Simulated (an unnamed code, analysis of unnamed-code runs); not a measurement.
**V_Cl in AlClO (Pmmn), charge +1**

How does the lattice of AlClO (Pmmn) respond to V_Cl at charge +1, and which states lie at the filling edge? The model is a cell of 144 host atoms with 1 Cl taken out.

Calculated with the unnamed code; plane-wave PAW DFT, PBEsol; relaxation and single points of a defect supercell at fixed charge in a uniform background.

**1. The structure**

The cell holds 143 atoms: 48 Al, 47 Cl and 48 O. Its edges and angles: a = 12.555 Å, b = 10.914 Å, c = 16.575 Å, α = 90.0°, β = 90.0°, γ = 90.0°. It derives from AlClO (space group Pmmn). Nearest the centre at fractional (0.500, 0.667, 0.349): Al61 at 2.30 Å, Al97 at 2.30 Å, O107 at 2.89 Å, Cl63 at 3.14 Å, Cl134 at 3.14 Å, O53 at 3.20 Å, O89 at 3.20 Å, O65 at 3.20 Å. The cell carries charge +1.

Screening for the image-charge correction: ε∞ = (3.43, 2.94, 3.12), ε0 = (9.45, 5.08, 4.65), computed on the host (DFPT, PBEsol, on the LDA cell), and a cell off the functional's own equilibrium shifts the ionic part.

The cell's shortest repeat is 10.9 Å.

**2. Geometry, PBEsol**

Random displacements of about 0.08 Å break the site symmetry at the start, so that the relaxation can reach a distorted minimum if there is one. Forces are taken at the zone centre alone. The cell holds 1 electron fewer than the neutral one, with a uniform background that keeps it neutral on the whole.

Input file qp1.relax_smeared/input.yaml:

```yaml
crystal:
  lattice:
    - [3.13885122, 0.0, 0.0]
    - [0.0, 3.63786706, 0.0]
    - [0.0, 0.0, 8.28747699]
  atoms:
    - { symbol: Al, position: [0.5, 0.0, 0.90070797] }
    - { symbol: Al, position: [0.0, 0.5, 0.09929203] }
    - { symbol: Cl, position: [0.0, 0.0, 0.69836152] }
    - { symbol: Cl, position: [0.5, 0.5, 0.30163848] }
    - { symbol: O, position: [0.5, 0.5, 0.95323127] }
    - { symbol: O, position: [0.0, 0.0, 0.04676873] }
  supercell: [4, 3, 2]
  defects: [{ vacancy: 98 }]
total_charge: 1
basis:
  ecutwfc: 420
  xc_grid: 2
hamiltonian:
  xc: pbesol
kpoints:
  mp_grid: { grid: [1, 1, 1] }
scf:
  occupations: { method: fermi_dirac, width: 0.01 }
  max_iter: 60
output:
  forces: true
  charged_corrections: { epsilon: [3.43, 2.94, 3.12], static_epsilon: [9.45, 5.08, 4.65] }
relax:
  f_tol: 0.01
  max_steps: 80
  random_displacement: { amplitude: 0.08, seed: 7 }
checkpoint:
  write: "../qp1.relax_smeared.run"
  compress: false
  write_wavefunctions: true
  write_every: 100000
```

Started as:

```
$ dft run input.yaml --threads 4 --pin off --max-ram 7536MiB --backend cpu --events-out ev --progress --plain --runs-dir out
```

Numbers of over 12 decimals in the logs are rounded to 6 here.

The log of the run:

```text
[... repeated set-up lines and file paths are left out, and long positions are rounded to six places ...]
Engine: dft, x86_64-unknown-linux-gnu
Pseudopotentials: kind: paw
Pseudopotential: Al, paw, valence charge 3, recommended cutoff 420 eV (normal), Al.paw
Pseudopotential: Cl, paw, valence charge 7, recommended cutoff 420 eV (normal), Cl.paw
Pseudopotential: O, paw, valence charge 6, recommended cutoff 420 eV (normal), O.paw
Functional definition: PBEsol
  exchange = pbesol_x
  correlation = pbesol_c
Crystal: 143 atoms, lattice volume = 2271.178 Å³
Basis set: ecut = 420 eV, 44383 PW (Γ), exchange–correlation on 180×150×240 points (8 copies of the dense FFT grid, shifted against one another)
Bands: 523, of which v1, the nominal top of the filled ones, is band 380 counted from 1 (379 counted from 0)
Symmetry: 1 space group operations
k-points: 1
Non-local potential: Al, projectors of the file, l = 0: 2, l = 1: 2, l = 2: 1
Non-local potential: Cl, projectors of the file, l = 0: 2, l = 1: 2, l = 2: 2
Non-local potential: O, projectors of the file, l = 0: 2, l = 1: 2, l = 2: 1
PAW form: soft (Blöchl's): semilocal exchange-correlation on the pseudo side does not see the compensation charge
PAW frozen core: Al, regenerated for the run's functional, and the local potential with it (the file was generated under x = pbe(κ = 0.804, μ = 0.219515), c = pbe(β = 0.066725))
PAW frozen core: Cl, regenerated for the run's functional, and the local potential with it (the file was generated under x = pbe(κ = 0.804, μ = 0.219515), c = pbe(β = 0.066725))
PAW frozen core: O, regenerated for the run's functional, and the local potential with it (the file was generated under x = pbe(κ = 0.804, μ = 0.219515), c = pbe(β = 0.066725))
PAW one-centre angular grid: Al, 110 points (default); XC on 64 Gauss nodes
PAW one-centre angular grid: Cl, 110 points (default); XC on 64 Gauss nodes
PAW one-centre angular grid: O, 110 points (default); XC on 64 Gauss nodes
Initial density: superposition of atomic densities (neutral atoms scaled as one to the charged cell's electrons: chi_scale 0, normalization atom), corrected by the library's trained network
Initial wavefunctions: pseudopotential atomic-orbital guess
Functional: x = pbesol(κ = 0.804, μ = 0.123457), c = pbesol(β = 0.046)
SCF iter   1: F=—  HF=-102175.923414 eV  |F-HF|=—  |Δ(HF+E_count)|=         —  Δρ=7.48e-3  dr2=2.08e0  ethr=1.77e-3  ⟨swp⟩=7.0  Hψ=2556  notcnv=0  defer=60
preconditioner: auto → Resta (q_TF=auto, 2.273 Å⁻¹)  ε∞=3.2  [insulator: Δε(μ)=2.916 eV  Ē_g=14.376 eV  σ=0.010 eV  W_gap=1.00  n_scr=432 (ndim 8)  ℏωp=21.5 eV  f_vac=0.114  D(μ)=0.00/eV (n_scr^D=0)  ε∞_Penn≈3.2]
SCF iter   2: F=—  HF=-102175.380111 eV  |F-HF|=—  |Δ(HF+E_count)|=   5.43e-1  Δρ=2.25e-3  dr2=3.81e-1  ethr=2.74e-4  ⟨swp⟩=3.0  Hψ=893  notcnv=0  defer=138
SCF iter   3: F=—  HF=-102175.291105 eV  |F-HF|=—  |Δ(HF+E_count)|=   8.90e-2  Δρ=1.24e-3  dr2=9.41e-2  ethr=5.01e-5  ⟨swp⟩=3.0  Hψ=680  notcnv=0  defer=138
SCF iter   4: F=—  HF=-102175.271066 eV  |F-HF|=—  |Δ(HF+E_count)|=   2.00e-2  Δρ=5.64e-4  dr2=1.53e-2  ethr=1.24e-5  ⟨swp⟩=4.0  Hψ=780  notcnv=0  defer=138
SCF iter   5: F=—  HF=-102175.272168 eV  |F-HF|=—  |Δ(HF+E_count)|=   1.10e-3  Δρ=2.68e-4  dr2=2.10e-3  ethr=2.02e-6  ⟨swp⟩=4.0  Hψ=990  notcnv=0  defer=138
SCF iter   6: F=—  HF=-102175.275034 eV  |F-HF|=—  |Δ(HF+E_count)|=   2.87e-3  Δρ=2.05e-4  dr2=9.42e-4  ethr=2.76e-7  ⟨swp⟩=3.0  Hψ=976  notcnv=0  defer=138
SCF iter   7: F=—  HF=-102175.275238 eV  |F-HF|=—  |Δ(HF+E_count)|=   2.05e-4  Δρ=4.52e-5  dr2=5.13e-5  ethr=1.24e-7  ⟨swp⟩=3.0  Hψ=770  notcnv=0  defer=138
SCF iter   8: F=—  HF=-102175.275328 eV  |F-HF|=—  |Δ(HF+E_count)|=   8.92e-5  Δρ=3.01e-5  dr2=1.77e-5  ethr=6.75e-9  ⟨swp⟩=3.0  Hψ=871  notcnv=0  defer=138
SCF iter   9: F=-102175.275334 eV  HF=-102175.275332 eV  |F-HF|=1.95e-6  |Δ(HF+E_count)|=   4.31e-6  Δρ=7.36e-6  dr2=1.40e-6  ethr=3.29e-10  ⟨swp⟩=3.0  Hψ=1892  notcnv=0
SCF 1 converged in 9 iterations: F = -102175.275334 eV  dr2 = 1.40e-6
  greatest PAW one-centre occupation: 0.908 electrons in one spin orbital (limit 2), on the Cl atom at site 32 (counted from 0), in its partial waves of l = 0
relax step   1: F+E_penalty+E_count = -102175.27533397 eV  Δ(F+E_penalty+E_count) = +0.000e0 eV  max|allowed force component| = 3.019e0 eV/Å  Δτ_max = 0.0000 Å  (9 SCF iters, dr2 threshold 2.50e-6 eV, accepted)
[... the SCF cycles and remarks between the steps are left out from here to the last step ...]
relax step   2: F+E_penalty+E_count = -102179.96360117 eV  Δ(F+E_penalty+E_count) = -4.688e0 eV  max|allowed force component| = 1.660e0 eV/Å  Δτ_max = 0.1616 Å  (7 SCF iters, dr2 threshold 1.00e-4 eV, accepted)
relax step   3: F+E_penalty+E_count = -102181.99428029 eV  Δ(F+E_penalty+E_count) = -2.031e0 eV  max|allowed force component| = 2.593e-1 eV/Å  Δτ_max = 0.2000 Å  (7 SCF iters, dr2 threshold 1.00e-4 eV, accepted)
relax step   4: F+E_penalty+E_count = -102182.05438365 eV  Δ(F+E_penalty+E_count) = -6.010e-2 eV  max|allowed force component| = 8.241e-2 eV/Å  Δτ_max = 0.0440 Å  (6 SCF iters, dr2 threshold 4.20e-6 eV, accepted)
relax step   5: F+E_penalty+E_count = -102182.06266975 eV  Δ(F+E_penalty+E_count) = -8.286e-3 eV  max|allowed force component| = 2.432e-2 eV/Å  Δτ_max = 0.0239 Å  (8 SCF iters, dr2 threshold 4.24e-7 eV, accepted)
relax step   6: F+E_penalty+E_count = -102182.06668653 eV  Δ(F+E_penalty+E_count) = -4.017e-3 eV  max|allowed force component| = 2.570e-2 eV/Å  Δτ_max = 0.0279 Å  (8 SCF iters, accepted)
relax step   7: F+E_penalty+E_count = -102182.06846003 eV  Δ(F+E_penalty+E_count) = -1.773e-3 eV  max|allowed force component| = 2.230e-2 eV/Å  Δτ_max = 0.0253 Å  (8 SCF iters, accepted)
relax step   8: F+E_penalty+E_count = -102182.06873608 eV  Δ(F+E_penalty+E_count) = -2.761e-4 eV  max|allowed force component| = 7.055e-3 eV/Å  Δτ_max = 0.0091 Å  (6 SCF iters, dr2 threshold 3.74e-7 eV, accepted)
iter 1 solved again at ethr=3.96e-11 eV; its pass at ethr=3.10e-3 eV (dr2=3.01e-7 eV) is discarded
SCF iter   1: F=—  HF=-102182.068994 eV  |F-HF|=—  |Δ(HF+E_count)|=         —  Δρ=4.51e-6  dr2=3.54e-7  ethr=3.96e-11  ⟨swp⟩=2.0  Hψ=1821  notcnv=0  defer=136
SCF iter   2: F=—  HF=-102182.068736 eV  |F-HF|=—  |Δ(HF+E_count)|=   2.58e-4  Δρ=3.46e-6  dr2=2.35e-7  ethr=3.96e-11  ⟨swp⟩=3.0  Hψ=1040  notcnv=0  defer=136
SCF iter   3: F=-102182.068736 eV  HF=-102182.068736 eV  |F-HF|=7.27e-8  |Δ(HF+E_count)|=   1.62e-8  Δρ=1.76e-6  dr2=7.99e-8  ethr=1.32e-11  ⟨swp⟩=3.0  Hψ=1522  notcnv=0
SCF 9 converged in 3 iterations: F = -102182.068736 eV  dr2 = 7.99e-8
relax step   9: F+E_penalty+E_count = -102182.06873612 eV  Δ(F+E_penalty+E_count) = -3.673e-8 eV  max|allowed force component| = 7.075e-3 eV/Å  Δτ_max = 0.0000 Å  (3 SCF iters, accepted)
NSCF: frozen V_eff on 1 k-points
the band table was solved once a step of the walk had ended and its energy, with any forces and stress, was formed, with the checks that follow a solve (2446 applications of the Hamiltonian). They found nothing against the state; [...]
SCF converged after 3 iterations
Free energy (F): -102182.068736 eV
Harris-Foulkes:  -102182.068736 eV  (|F-HF|=7.27e-8)
Internal energy: -102182.068736 eV  (E = F + TS)
E sigma→0 (E₀):  -102182.068736 eV
Fermi energy:    5.437603 eV
--- Per-component energies (eV) ---
  E_band       = -2141.729993
  E_kinetic    = 17388.833879
  E_local      = -48368.272693  (includes V_loc(G=0)·N_el)
  E_nonlocal   = 4110.886132
  E_hartree    = 19110.819402
  E_xc         = -10457.435757
  E_vxc        = -11712.646170  (∫ρ·V_xc dr)
  E_paw        = -59322.520837  (= ΣΔE_a)
  E_vpaw       = -1782.300432  (= ΣTr[D̂ρ^β])
  E_aug_tail   = 0.123881  (compensation charges beyond the density's cutoff)
  E_ewald      = -24650.801544
  E_core_change = 6.298802  (= ΣΔE_core)
  E_smearing   = -0.000000  (= −TS)
  E_closure    = 0.000000  (closes the sum)
  E_deformation_potential = 11.912160  (in the stress; not in F)
  Σ components = -102182.068736   (vs F -102182.068736, Δ=0.00e0)
--- Forces (eV/Å), atoms counted from 1 ---
  atom   1  Al    -0.00050483     0.00288100    -0.00150643
  atom   2  Al     0.00054215    -0.00048430    -0.00048387
  [... 50 atoms left out ...]
  atom  53  O     -0.00083540     0.00170532    -0.00062658
  [... 7 atoms left out ...]
  atom  61  Al     0.00421068    -0.00045820     0.00707348
  [... 1 atom left out ...]
  atom  63  Cl    -0.00330421    -0.00004414     0.00073054
  [... 1 atom left out ...]
  atom  65  O      0.00116329    -0.00191868    -0.00122656
  [... 21 atoms left out ...]
  atom  87  Cl     0.00044103     0.00039267     0.00110432
  [... 1 atom left out ...]
  atom  89  O      0.00118735     0.00208489     0.00074566
  [... 7 atoms left out ...]
  atom  97  Al    -0.00329164     0.00039295     0.00476368
  [... 2 atoms left out ...]
  atom 100  O     -0.00072541    -0.00203394    -0.00151541
  [... 6 atoms left out ...]
  atom 107  O      0.00000171    -0.00074653     0.00010195
  [... 26 atoms left out ...]
  atom 134  Cl     0.00160845    -0.00008333     0.00093785
  [... 9 atoms left out ...]
  max |Σ_I F_I| component: 2.88e-4 eV/Å
--- Charged-cell corrections in eV (Makov–Payne, q = +1.000 e, ε = [9.450, 5.080, 4.650]) ---
  F (periodic)     = -102182.068736  (uncorrected; the corrections below are reported, never added to it)
  E_corr1          = +0.224475  (monopole, q²α_M/2ε̄L, of the cell on which ε is isotropic)
  F Makov-Payne    = -102181.844261  (F + E_corr1; no measured alignment; for a localised charge, not one spread in a band: unchecked)
  no potential alignment in this run, which stands beside a crystal: run the host's input off dft write-host-input, and read the two finished runs by dft place-levels (neither reads a slab, a wire or a sheet, whose cell leaves a vacuum)
--- Band table (eV) ---
  k-point 0: bands = ["-16.4250", "-15.9780", "-15.9716", "-15.7435", [... 515 left out ...] "13.4108", "13.4371", "13.4519", "13.4811"]
--- Relaxed structure (9 steps of the walk, 9 accepted, 0 SCFs on fresh bases) ---
  F+E_penalty+E_count = -102182.06873612 eV   max|allowed force component| = 7.075e-3 eV/Å
  atoms:
    - { symbol: Al, position: [0.124604, 0.000498, 0.449315] }
    - { symbol: Al, position: [4.8123386072946975e-5, 0.166833, 0.049757] }
    [... 50 atoms left out ...]
    - { symbol: O, position: [0.373688, 0.500545, 0.476869] }
    [... 7 atoms left out ...]
    - { symbol: Al, position: [0.364175, 0.666732, 0.460607] }
    [... 1 atom left out ...]
    - { symbol: Cl, position: [0.264225, 0.666738, 0.350317] }
    [... 1 atom left out ...]
    - { symbol: O, position: [0.373640, 0.832917, 0.476894] }
    [... 21 atoms left out ...]
    - { symbol: Cl, position: [0.500153, 0.341039, 0.348475] }
    [... 1 atom left out ...]
    - { symbol: O, position: [0.626624, 0.500541, 0.476852] }
    [... 7 atoms left out ...]
    - { symbol: Al, position: [0.636141, 0.666725, 0.460620] }
    [... 2 atoms left out ...]
    - { symbol: O, position: [0.626674, 0.832914, 0.476890] }
    [... 6 atoms left out ...]
    - { symbol: O, position: [0.500158, 0.666750, 0.511470] }
    [... 26 atoms left out ...]
    - { symbol: Cl, position: [0.736141, 0.666742, 0.350327] }
    [... 9 atoms left out ...]
```

The job ended after 1.9 min (4 threads of Intel Xeon 6975P-C (Granite Rapids), shared host; peak memory 3.5 GiB).

Relaxation path:

| step | energy less that of the first step (eV) | largest force component (eV/Å) |
| --- | --- | --- |
| 1 | 0.0000 | 3.0192 |
| 2 | -4.6883 | 1.6598 |
| 3 | -6.7189 | 0.2593 |
| 4 | -6.7790 | 0.0824 |
| 5 | -6.7873 | 0.0243 |
| 6 | -6.7914 | 0.0257 |
| 7 | -6.7931 | 0.0223 |
| 8 | -6.7934 | 0.0071 |
| 9 | -6.7934 | 0.0071 |

The atoms that moved most (Å, from the sites as typed, ahead of the random displacement, the mean shift of all atoms taken out):

| atom | dx | dy | dz | length |
| --- | --- | --- | --- | --- |
| Al97 | 0.139 | -0.001 | 0.168 | 0.218 |
| Al61 | -0.137 | -0.001 | 0.168 | 0.217 |
| O107 | 0.001 | 0.000 | -0.200 | 0.200 |
| Cl63 | 0.177 | 0.000 | 0.017 | 0.178 |
| Cl134 | -0.175 | 0.000 | 0.017 | 0.176 |
| Cl75 | 0.001 | -0.086 | -0.014 | 0.087 |
| Cl87 | 0.001 | 0.083 | -0.014 | 0.084 |
| O143 | 0.049 | -0.001 | 0.068 | 0.084 |

The largest force component ends at 0.0071 eV/Å, within the tolerance of 0.01 eV/Å. The energy fell by 6.79 eV, counted from the randomly displaced start.

The atoms nearest to the centre after the run:

| atom | distance (Å) |
| --- | --- |
| Al61 | 2.514 |
| Al97 | 2.517 |
| O107 | 2.690 |
| Cl63 | 2.960 |
| Cl134 | 2.965 |
| O53 | 3.206 |
| O65 | 3.208 |
| O89 | 3.208 |
| O100 | 3.210 |

(Continued in part 2 of 2.)

[Logs are printed without paths, hosts, clocks, repeated set-up lines and the standing remarks that a program may print on its own settings, such as how far it seeks lower states.]

[Hosts, paths, dates, database ids (printed as entryN), source tags and the programs' standing remarks are cut or masked in the printed files.]

[A defect's name tells the site on which it was built; relaxed atoms can leave that site.]

[For some hosts the program warned that the k-mesh of the response run may be too coarse for force constants and the static dielectric constant; such warnings are not shown here.]
